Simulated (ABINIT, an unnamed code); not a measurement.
## Lithium: vibrational entropy S against temperature, fitted and tested on a withheld row

System: Lithium, 1 Li in the cell, space group Im-3m. Cell as run: a = 2.979, b = 2.979, c = 2.979 Å, angles 109.5, 109.5, 109.5°, 1 atoms.

Method: DFT PBE, scalar-relativistic, plane waves, PseudoDojo norm-conserving pseudopotentials (ABINIT 10.8.3). Settings shared by all rows: cutoff 33 Ha, 12×12×12 k-mesh, nonlocal form Legendre, Gaussian occupations, smearing width 0.01 Ha, 6×6×6 q-mesh, DOS mesh 19×19×19. The base run prints -0.30 GPa, mostly the error of a finite basis; the relaxation, with a smoothed and higher cutoff, had brought the cell to rest. λ is 0.42 by tetrahedra on the dense mesh and 0.44 by the unnamed code's sums without a broadening; neither is converged in the meshes. ABINIT PseudoDojo and the unnamed code, PseudoDojo differ by 0.3 cm⁻¹ in the root mean square and by 1.3 cm⁻¹ at most, 0.4 % of the highest mode compared (acoustic modes at Γ left out; ABINIT's values are those before the sum rule); the missing sum rule accounts for part of it. These are harmonic frequencies at zero temperature: anharmonic shifts and linewidths and thermal expansion are left out. The cutoff lies under the value recommended for these files.

Harmonic thermodynamic functions per atom, summed over the density of states scaled to three modes an atom; melting is ignored.

Results; the value marked ? is withheld:

```csv
temperature (K),vibrational entropy S (J/mol-atom/K)
0,0.00
50,1.86
100,7.36
200,18.90
300,27.65
400,34.32
500,39.64
600,44.06
700,?
800,51.10
900,54.00
1000,56.60
```

Fit the rows given and predict the vibrational entropy S at temperature = 700 K.

**Law.** At high temperature the harmonic entropy is S = 3R [ln(T/θ₀) + 1] + b/T², with kθ₀ the geometric mean of ħω, so S − 3R ln T is a straight line in 1/T² (3R = 24.943 J/(mol K), T in K). Only rows from 300 K up are used. In symbols, S − 3R ln T = c0 + c1 (10⁴/T²), with vibrational entropy S in J/mol-atom/K.

**Fit.** Least squares on 7 rows: the means are 0.0399084 for 10⁴/T² and -115.377 for S − 3R ln T; the sums about the means are Sxx = 0.00797109 and Sxy = 0.0851913. So c1 = Sxy/Sxx = 10.6875 and c0 = -115.377 − c1 × 0.0399084 = -115.803.

```csv
temperature (K),10⁴/T²,S − 3R ln T,computed,fit,computed − fit
300,0.11111,-114.6217,27.65,27.656,-0.006
400,0.0625,-115.1275,34.32,34.312,0.008
500,0.04,-115.3735,39.64,39.638,0.002
600,0.027778,-115.5012,44.06,44.055,0.005
800,0.015625,-115.6369,51.10,51.101,-0.001
900,0.012346,-115.6749,54.00,54.004,-0.004
1000,0.01,-115.7029,56.60,56.607,-0.007
```

The intercept is 3R (1 − ln θ₀), so θ₀ = exp(1 − c0/3R) = 282 K, or 196 cm⁻¹.

**Prediction.** At temperature = 700 K, 10⁴/T² = 0.020408, the fit gives S − 3R ln T = -115.5849, so the law predicts 47.821 J/mol-atom/K. The computed value is 47.82 J/mol-atom/K, within one unit of its last digit of the prediction. The row lies between fitted rows, so this is an interpolation.

Measured cost of this study's runs, whether or not they are used above (ABINIT, PBE, Li, 1 atom, k-mesh 12×12×12, cutoff 33 Ha), on shared hosts:

| run | q-mesh | hardware | wall time |
| --- | --- | --- | --- |
| single point | – | 8 MPI ranks of Arm Neoverse V2 | 2.6 s |
| phonons by linear response | 6×6×6 | 8 MPI ranks of Arm Neoverse V2 | 10 min |
| phonon density of states | 6×6×6 | 1 thread of Arm Neoverse V2 | 0.7 s |

Each time is that of one step. Some steps read the files of earlier runs, which need not all be listed here.

[Host names and launcher messages were left out of these logs when they were recorded.]

[Logs are printed without paths, hosts, clocks, repeated set-up lines and the standing remarks that a program may print on its own settings, such as how far it seeks lower states.]

[Hosts, paths, dates, database ids (printed as entryN), source tags and the programs' standing remarks are cut or masked in the printed files.]
